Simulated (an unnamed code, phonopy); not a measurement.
## NaF (Villiaumite): free energy at 300 K against volume, fitted and tested on a withheld row

System: NaF (Villiaumite), 1 Na and 1 F in the cell, space group Fm-3m. From the study “NaF (Villiaumite, Fm-3m): thermal expansion from first principles”.

Method: DFT LDA, scalar-relativistic, plane waves, PAW (unnamed code).

Computed values, one withheld:

```
volume (Å³/atom)  free energy at 300 K (meV/atom)
          11.413                             7.33
          11.585                             5.82
          11.685                             5.36
          11.963                             5.58
          12.248                             7.84
           12.54                            11.97
          12.838                                ?
```

**Question.** Choose a law, fit it, and give the withheld free energy at 300 K (volume = 12.838 Å³/atom).

**Law.** Energy against volume follows the Birch–Murnaghan form, which is a polynomial in the Eulerian strain: third order, a cubic in t = (V/11.963)^(−2/3) − 1. In symbols, E = c0 + c1 t + c2 t² + c3 t³, with free energy at 300 K in meV/atom.

**Fit.** Least squares on 6 rows gives c0 = 5.5837, c1 = -80.5327, c2 = 4160.99 and c3 = 2691.36.

```
volume (Å³/atom)          t  computed     fit  computed − fit
          11.413   0.031874      7.33   7.331          -0.001
          11.585   0.021636      5.82   5.816           0.004
          11.685   0.015799      5.36   5.361          -0.001
          11.963          0      5.58   5.584          -0.004
          12.248  -0.015574      7.84   7.837           0.003
           12.54  -0.030915     11.97  11.971          -0.001
```

The slope vanishes at t = 0.009588, so the minimum lies at V = 11.963 × (1 + t)^(−3/2) = 11.79 Å³/atom. There B = V d²E/dV² = (4/9)(1 + t)² (d²E/dt²) / V = 52.2 GPa.

**Prediction.** At volume = 12.838 Å³/atom, t = -0.04597, so the law predicts 17.818 meV/atom. The computed value is 17.84 meV/atom, 0.022 above the prediction. The row lies beyond the fitted rows, so this is an extrapolation. The miss is 8.7 times the rms residual of the fit, 0.003.

Measured cost of this study's runs, whether or not they are used above (unnamed code, LDA, NaF, 2 atoms), all on 4 threads of Arm Neoverse V2, shared host:

| run | k-mesh | cutoff | q-mesh | wall time |
| --- | --- | --- | --- | --- |
| SCF | 6×6×6 | 420 eV | – | 0.71 s |
| cell relaxation | 8×8×8 | 420 eV | – | 1.6 s |
| cell relaxation | 10×10×10 | 420 eV | – | 0.66 s |
| cell relaxation | 12×12×12 | 420 eV | – | 1.4 s |
| DFPT phonons and thermal expansion | 12×12×12 | 487.2 eV | 2×2×2 | 2 min |
| DFPT phonons and thermal expansion | 12×12×12 | 487.2 eV | 4×4×4 | 13 min |

[Logs are printed without paths, hosts, clocks, repeated set-up lines and the standing remarks that a program may print on its own settings, such as how far it seeks lower states.]

[Hosts, paths, dates, database ids (printed as entryN), source tags and the programs' standing remarks are cut or masked in the printed files.]

[A step with changed settings may run another functional than the one named; its input shows which.]
